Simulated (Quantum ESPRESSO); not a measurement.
# Angle-resolved view of trilayer P

Aim: the bands that angle-resolved photoemission would see on trilayer P, and the vacuum level.

Main program and level: Quantum ESPRESSO 7.5; DFT, PBEsol, plane waves, ultrasoft GBRV pseudopotentials, scalar-relativistic.

**1. The structure**

The cell holds 12 atoms: 12 P. Cell: a = 4.379 Å, b = 3.316 Å, c = 27.615 Å, α = 90.0°, β = 90.0°, γ = 90.0°. It derives from P. How the cell was made: sheets cut from a layered crystal; 3 sheets. Regions: L1, 2 atoms (2 P); L2, 2 atoms (2 P); L3, 2 atoms (2 P); mid, 2 atoms (2 P); rest, 4 atoms (4 P). Vacuum lies along c.

**2. Relaxation**

The cut or typed positions aren't at rest, and spectra shift with geometry, so the relaxation comes first. A dispersion term is on, which sets the spacing of the sheets.

File relax.in:

```
&control
  calculation = 'relax'
  prefix = 'pes'
  outdir = './tmp'
  pseudo_dir = './pp'
  tprnfor = .true.
  nstep = 45
  forc_conv_thr = 0.00117
/
&system
  ibrav = 0
  nat = 12
  ntyp = 1
  ecutwfc = 40.0
  ecutrho = 200.0
  occupations = 'smearing'
  nbnd = 41
  smearing = 'fd'
  degauss = 0.00147
  vdw_corr = 'dft-d3'
  dftd3_version = 4
/
&electrons
  conv_thr = 7.2e-08
  mixing_beta = 0.3
  electron_maxstep = 120
  mixing_mode = 'local-TF'
/
&ions
/
ATOMIC_SPECIES
P 30.9738 p_pbesol_v1.5.uspp.F.UPF
CELL_PARAMETERS angstrom
 4.379300000 0.000000000 0.000000000
 0.000000000 3.316400000 0.000000000
 0.000000000 0.000000000 27.614768160
ATOMIC_POSITIONS crystal
P 0.419320000 0.000000000 0.728406194
P 0.080680000 0.500000000 0.728406194
P 0.919320000 0.500000000 0.651245735
P 0.580680000 0.000000000 0.651245735
P 0.419320000 0.500000000 0.538580229
P 0.080680000 0.000000000 0.538580229
P 0.919320000 0.000000000 0.461419771
P 0.580680000 0.500000000 0.461419771
P 0.419320000 0.000000000 0.348754265
P 0.080680000 0.500000000 0.348754265
P 0.919320000 0.500000000 0.271593806
P 0.580680000 0.000000000 0.271593806
K_POINTS automatic
6 6 1 0 0 0
```

Started as:

```bash
> OMP_NUM_THREADS=1 mpirun -n 4 pw.x -nk 4 -in relax.in > relax.out
```

What it wrote:

```text
Program PWSCF v.7.5 starts

     This program is part of the open-source Quantum ESPRESSO suite
     for quantum simulation of materials; please cite
         "P. Giannozzi et al., J. Phys.:Condens. Matter 21 395502 (2009);
         "P. Giannozzi et al., J. Phys.:Condens. Matter 29 465901 (2017);
         "P. Giannozzi et al., J. Chem. Phys. 152 154105 (2020);
          URL
     in publications or presentations arising from this work. More details at

     Parallel version (MPI & OpenMP), running on       4 processor cores
     Number of MPI processes:                 4
     Threads/MPI process:                     1

     MPI processes distributed on     1 nodes
     51811 MiB available memory on the printing compute node when the environment starts

     Current dimensions of program PWSCF are:
     Max number of different atomic species (ntypx) = 10
     Max number of k-points (npk) =  40000
     Max angular momentum in pseudopotentials (lmaxx) =  4
     Message from routine setup:
     using ibrav=0 with symmetry is DISCOURAGED, use correct ibrav instead

     K-points division:     npool     =       4
     Subspace diagonalization in iterative solution of the eigenvalue problem:
     a serial algorithm will be used

     G-vector sticks info
     --------------------
     sticks:   dense  smooth     PW     G-vecs:    dense   smooth      PW
     Sum         829     661    199               129311    92559   15349

     Using Slab Decomposition

     bravais-lattice index     =            0
     lattice parameter (alat)  =       8.2757  a.u.
     unit-cell volume          =    2706.5098 (a.u.)^3
     number of atoms/cell      =           12
     number of atomic types    =            1
     number of electrons       =        60.00
     number of Kohn-Sham states=           41
     kinetic-energy cutoff     =      40.0000  Ry
     charge density cutoff     =     200.0000  Ry
     scf convergence threshold =      7.2E-08
     mixing beta               =       0.3000
     number of iterations used =            8  local-TF  mixing
     energy convergence thresh.=      1.0E-04
     force convergence thresh. =      1.2E-03
     Exchange-correlation= SLA  PW   PSX  PSC
                           (   1   4  10   8   0   0   0)
     nstep                     =           45

     celldm(1)=   8.275678  celldm(2)=   0.000000  celldm(3)=   0.000000
     celldm(4)=   0.000000  celldm(5)=   0.000000  celldm(6)=   0.000000

     crystal axes: (cart. coord. in units of alat)
               a(1) = (   1.000000   0.000000   0.000000 )
               a(2) = (   0.000000   0.757290   0.000000 )
               a(3) = (   0.000000   0.000000   6.305749 )

     reciprocal axes: (cart. coord. in units 2 pi/alat)
               b(1) = (  1.000000  0.000000  0.000000 )
               b(2) = (  0.000000  1.320498  0.000000 )
               b(3) = (  0.000000  0.000000  0.158585 )

     PseudoPot. # 1 for P  read from file:
     ./pp/p_pbesol_v1.5.uspp.F.UPF
     Pseudo is Ultrasoft + core correction, Zval =  5.0
     Generated by new atomic code, or converted to UPF format
     Using radial grid of  903 points,  6 beta functions with:
                l(1) =   0
                l(2) =   0
                l(3) =   1
                l(4) =   1
                l(5) =   2
                l(6) =   2
     Q(r) pseudized with  8 coefficients,  rinner =    1.300   1.300   1.300
                                                       1.300   1.300

     atomic species   valence    mass     pseudopotential
     P                 5.00    30.97380     P ( 1.00)

      8 Sym. Ops., with inversion, found ( 4 have fractional translation)

   Cartesian axes

     site n.     atom                  positions (alat units)
         1        P      tau(   1) = (   0.4193200   0.0000000   4.5931469  )
         2        P      tau(   2) = (   0.0806800   0.3786450   4.5931469  )
         3        P      tau(   3) = (   0.9193200   0.3786450   4.1065924  )
         4        P      tau(   4) = (   0.5806800   0.0000000   4.1065924  )
         5        P      tau(   5) = (   0.4193200   0.3786450   3.3961519  )
         6        P      tau(   6) = (   0.0806800   0.0000000   3.3961519  )
         7        P      tau(   7) = (   0.9193200   0.0000000   2.9095974  )
         8        P      tau(   8) = (   0.5806800   0.3786450   2.9095974  )
         9        P      tau(   9) = (   0.4193200   0.0000000   2.1991570  )
        10        P      tau(  10) = (   0.0806800   0.3786450   2.1991570  )
        11        P      tau(  11) = (   0.9193200   0.3786450   1.7126025  )
        12        P      tau(  12) = (   0.5806800   0.0000000   1.7126025  )

     --------------------------------------------
     DFT-D3 Dispersion Correction (3-body terms):
     --------------------------------------------
       Reference C6 values for interpolation:

         atom   Coordination number   C6
         P          0.000           383.38
         P          0.995           361.25
         P          2.010           351.11
         P          2.986           303.38

       Values used:

         atom   Coordination number  R0_AB[au]  C6      C8
         P          3.871            3.309    303.38  16807.07
         P          3.871            3.309    303.38  16807.07
         P          4.029            3.309    303.38  16807.03
         P          4.029            3.309    303.38  16807.03
         P          4.033            3.309    303.38  16807.03
         P          4.033            3.309    303.38  16807.03
         P          4.033            3.309    303.38  16807.03
         P          4.033            3.309    303.38  16807.03
         P          4.029            3.309    303.38  16807.03
         P          4.029            3.309    303.38  16807.03
         P          3.871            3.309    303.38  16807.07
         P          3.871            3.309    303.38  16807.07

         Molecular C6 ( Ry / a.u.^6 ) =     43686.39

     number of k points=    16  Fermi-Dirac smearing, width (Ry)=  0.0015
                       cart. coord. in units 2pi/alat
        k(    1) = (   0.0000000   0.0000000   0.0000000), wk =   0.0555556
        k(    2) = (   0.0000000   0.2200830   0.0000000), wk =   0.1111111
        k(    3) = (   0.0000000   0.4401660   0.0000000), wk =   0.1111111
        k(    4) = (   0.0000000  -0.6602491   0.0000000), wk =   0.0555556
        k(    5) = (   0.1666667   0.0000000   0.0000000), wk =   0.1111111
        k(    6) = (   0.1666667   0.2200830   0.0000000), wk =   0.2222222
[...]
k =-0.5000 0.0000 0.0000 ( 11528 PWs)   bands (ev):

[...]
k =-0.5000 0.2201 0.0000 ( 11560 PWs)   bands
[... cut ...]
 with overlap
[...]
End of self-consistent calculation

[...]
k = 0.0000-0.6602 0.0000 ( 11536 PWs)   bands (ev):

[...]
k = 0.1667-0.6602 0.0000 ( 11532 PWs)   bands (ev):

[...]
k = 0.3333 0.2201 0.0000 ( 11555 PWs)   bands (ev):

[...]
k = 0.3333 0.4402 0.0000 ( 11538 PWs)   bands (ev):

[...]
k = 0.3333-0.6602 0.0000 ( 11558 PWs)   bands (ev):

[...]
k =-0.5000 0.0000 0.0000 ( 11528 PWs)   bands (ev):

[...]
k =-0.5000 0.2201 0.0000 ( 11560 PWs)   bands (ev):

[...]
k =-0.5000 0.4402 0.0000 ( 11544 PWs)   bands (ev):

[...]
5.6587

          k =-0.5000-0.6602 0.0000 ( 11604 PWs)   bands (ev):

[...]
6.3354

     the Fermi energy is     2.4057 ev

!    total energy              =    -185.93619836 Ry
[...]
smearing contrib. (-TS)   =      -0.00014595 Ry
     internal energy E=F+TS    =    -185.93605240 Ry

     The total energy is F=E-TS. E is the sum of the following terms:
     one-electron contribution =   -1523.04617694 Ry
     hartree contribution      =     779.51784755 Ry
     xc contribution           =     -70.27562542 Ry
     ewald contribution        =     628.08330611 Ry
     DFT-D3 Dispersion         =      -0.21540370 Ry

     convergence has been achieved in  11 iterations

[...]
Forces acting on atoms (cartesian axes, Ry/au):

[...]
atom    5 type  1   force =    -0.00324873    0.00000000   -0.01209358
     atom    6 type  1   force =     0.00324873    0.00000000   -0.01209358
     atom    7 type  1   force =    -0.00324873   -0.00000000    0.01209358
     atom    8 type  1   force =     0.00324873    0.00000000    0.01209358
     atom    9 type  1   force =    -0.00413513    0.00000000    0.00153129
     atom   10 type  1   force =     0.00413513    0.00000000    0.00153129
     atom   11 type  1   force =     0.00469781   -0.00000000    0.00258645
     atom   12 type  1   force =    -0.00469781   -0.00000000    0.00258645

     Total force =     0.028636     Total SCF correction =     0.000151
     Energy error            =      6.6E-04 Ry
     Gradient error          =      1.2E-02 Ry/Bohr

     number of scf cycles    =  10
     number of bfgs steps    =   9

     energy             old  =    -185.9355423761 Ry
     energy             new  =    -185.9361983584 Ry

     CASE: energy            _new < energy            _old

     new trust radius        =       0.0987412826 bohr
     new conv_thr            =       0.0000000047 Ry

ATOMIC_POSITIONS (crystal)
[...]
P                0.4219542594        0.5000000000        0.5397968062
P                0.0780457406        0.0000000000        0.5397968062
P                0.9219542594       -0.0000000000        0.4602031938
P                0.5780457406        0.5000000000        0.4602031938
P                0.4212256881       -0.0000000000        0.3543116353
P                0.0787743119        0.5000000000        0.3543116353
P                0.9177251740        0.5000000000        0.2770661390
P                0.5822748260       -0.0000000000        0.2770661390

     XML data file
     NEW-OLD atomic charge density approx. for the potential

[...]
per-process dynamical memory:   150.4 Mb

     Self-consistent Calculation

[...]
total energy              =    -185.93708663 Ry
     estimated scf accuracy    <       0.00089741 Ry

     iteration #  3     ecut=    40.00 Ry     beta= 0.30
     Davidson diagonalization with overlap
     ethr =  1.50E-06,  avg # of iterations =  1.3

     negative rho (up, down):  3.301E-04 0.000E+00

     total cpu time spent up to now is      229.2 secs

     total energy              =    -185.93713857 Ry
     estimated scf accuracy    <       0.00001914 Ry

     iteration #  4     ecut=    40.00 Ry     beta= 0.30
     Davidson diagonalization with overlap
     ethr =  3.19E-08,  avg # of iterations =  5.6

     negative rho (up, down):  3.076E-04 0.000E+00

     total cpu time spent up to now is      231.8 secs

     total energy              =    -185.93715458 Ry
     estimated scf accuracy    <       0.00000700 Ry

     iteration #  5     ecut=    40.00 Ry     beta= 0.30
     Davidson diagonalization with overlap
     ethr =  1.17E-08,  avg # of iterations =  1.9

     negative rho (up, down):  3.019E-04 0.000E+00

     total cpu time spent up to now is      233.5 secs

     total energy              =    -185.93715489 Ry
     estimated scf accuracy    <       0.00000201 Ry

     iteration #  6     ecut=    40.00 Ry     beta= 0.30
     Davidson diagonalization with overlap
     ethr =  3.35E-09,  avg # of iterations =  5.0

     negative rho (up, down):  3.170E-04 0.000E+00

     total cpu time spent up to now is      235.7 secs

     total energy              =    -185.93715555 Ry
     estimated scf accuracy    <       0.00000108 Ry

     iteration #  7     ecut=    40.00 Ry     beta= 0.30
     Davidson diagonalization with overlap
     ethr =  1.80E-09,  avg # of iterations =  2.8

     negative rho (up, down):  3.188E-04 0.000E+00

     total cpu time spent up to now is      237.7 secs

     total energy              =    -185.93715567 Ry
     estimated scf accuracy    <       0.00000029 Ry

     iteration #  8     ecut=    40.00 Ry     beta= 0.30
     Davidson diagonalization with overlap
     ethr =  4.83E-10,  avg # of iterations =  4.4

     negative rho (up, down):  3.268E-04 0.000E+00

     total cpu time spent up to now is      239.8 secs

     total energy              =    -185.93715574 Ry
     estimated scf accuracy    <       0.00000002 Ry

     iteration #  9     ecut=    40.00 Ry     beta= 0.30
     Davidson diagonalization with overlap
     ethr =  3.36E-11,  avg # of iterations =  5.4

     negative rho (up, down):  3.353E-04 0.000E+00

     total cpu time spent up to now is      242.8 secs

     total energy              =    -185.93715574 Ry
     estimated scf accuracy    <       0.00000001 Ry

     iteration # 10     ecut=    40.00 Ry     beta= 0.30
     Davidson diagonalization with overlap
     ethr =  1.87E-11,  avg # of iterations =  1.9

     negative rho (up, down):  3.486E-04 0.000E+00

     total cpu time spent up to now is      244.4 secs

     End of self-consistent calculation

          k = 0.0000 0.0000 0.0000 ( 11629 PWs)   bands (ev):

[...]
5.2788

          k = 0.0000 0.2201 0.0000 ( 11595 PWs)   bands (ev):

[...]
5.9162

          k = 0.0000 0.4402 0.0000 ( 11546 PWs)   bands (ev):

[...]
4.5026

          k = 0.0000-0.6602 0.0000 ( 11536 PWs)   bands (ev):

[...]
3.6951

          k = 0.1667 0.0000 0.0000 ( 11603 PWs)   bands (ev):

[...]
5.0331

          k = 0.1667 0.2201 0.0000 ( 11578 PWs)   bands (ev):

   -12.9215 -12.8781 -12.6080 -10.7091 -10.5115 -10.2940  -7.4611  -7.4608
    -7.2371  -4.7381  -4.5684  -4.5148  -3.4845  -3.4279  -3.2238  -3.1004
    -2.8407  -2.4000  -1.6979  -1.6198  -1.4705  -1.4097  -1.1835  -1.1438
     0.4090   0.4806   0.5433   0.7971   1.1522   1.5979   3.0893   3.3884
     3.6252   3.9307   4.2877   4.3988   5.0613   5.2963   5.4321   5.7917
     5.9151

          k = 0.1667 0.4402 0.0000 ( 11540 PWs)   bands (ev):

   -11.9578 -11.9187 -11.6496  -9.7665  -9.6248  -9.4317  -8.4593  -8.3966
    -8.1367  -5.8302  -5.6933  -5.5659  -4.0884  -4.0449  -3.8316  -3.3688
    -3.1102  -3.0191  -1.6278  -1.5982  -1.3886  -1.1832  -1.0156  -0.9678
    -0.6030  -0.3415   0.1826   0.6534   0.8003   0.8805   3.0347
```

Wall time 6.3 min (4 MPI ranks of AMD EPYC 9R45, shared host); 25 min of CPU time.

The steps of the relaxation:

```csv
step,energy less that of the first step (eV),largest force (eV/Å)
1,0.0000,0.0901
2,-0.0016,0.0724
3,-0.0032,0.0721
4,-0.0050,0.0736
5,-0.0073,0.0774
6,-0.0101,0.0830
7,-0.0136,0.1193
8,-0.0183,0.1789
9,-0.0246,0.2470
10,-0.0336,0.3220
11,-0.0466,0.3986
12,-0.0644,0.4495
13,-0.0834,0.3881
14,-0.1037,0.1481
15,-0.1073,0.0256
16,-0.1074,0.0125
```

The atoms that moved most (Å):

```csv
atom,dx,dy,dz,length
P11,-0.001,0.000,0.309,0.309
P12,0.001,0.000,0.309,0.309
P1,-0.001,0.000,-0.309,0.309
P2,0.001,0.000,-0.309,0.309
P3,0.003,0.000,-0.304,0.304
P4,-0.003,0.000,-0.304,0.304
P9,0.003,0.000,0.304,0.304
P10,-0.003,0.000,0.304,0.304
```

This step gave:

```
free energy  : -2529.8647 eV
Fermi energy : 2.316 eV
```

The relaxation ends 9.0 meV an atom lower, with a largest force of 0.012 eV/Å.

[end of part 1 of 5]

[Logs are printed without paths, hosts, clocks, repeated set-up lines and the standing remarks that a program may print on its own settings, such as how far it seeks lower states.]

[Hosts, paths, dates, database ids (printed as entryN), source tags and the programs' standing remarks are cut or masked in the printed files.]

[Maps of the electrostatic potential energy from the unnamed code leave out the sawtooth potential of an applied field or a dipole correction, so their vacuum need not be flat; work functions include it.]
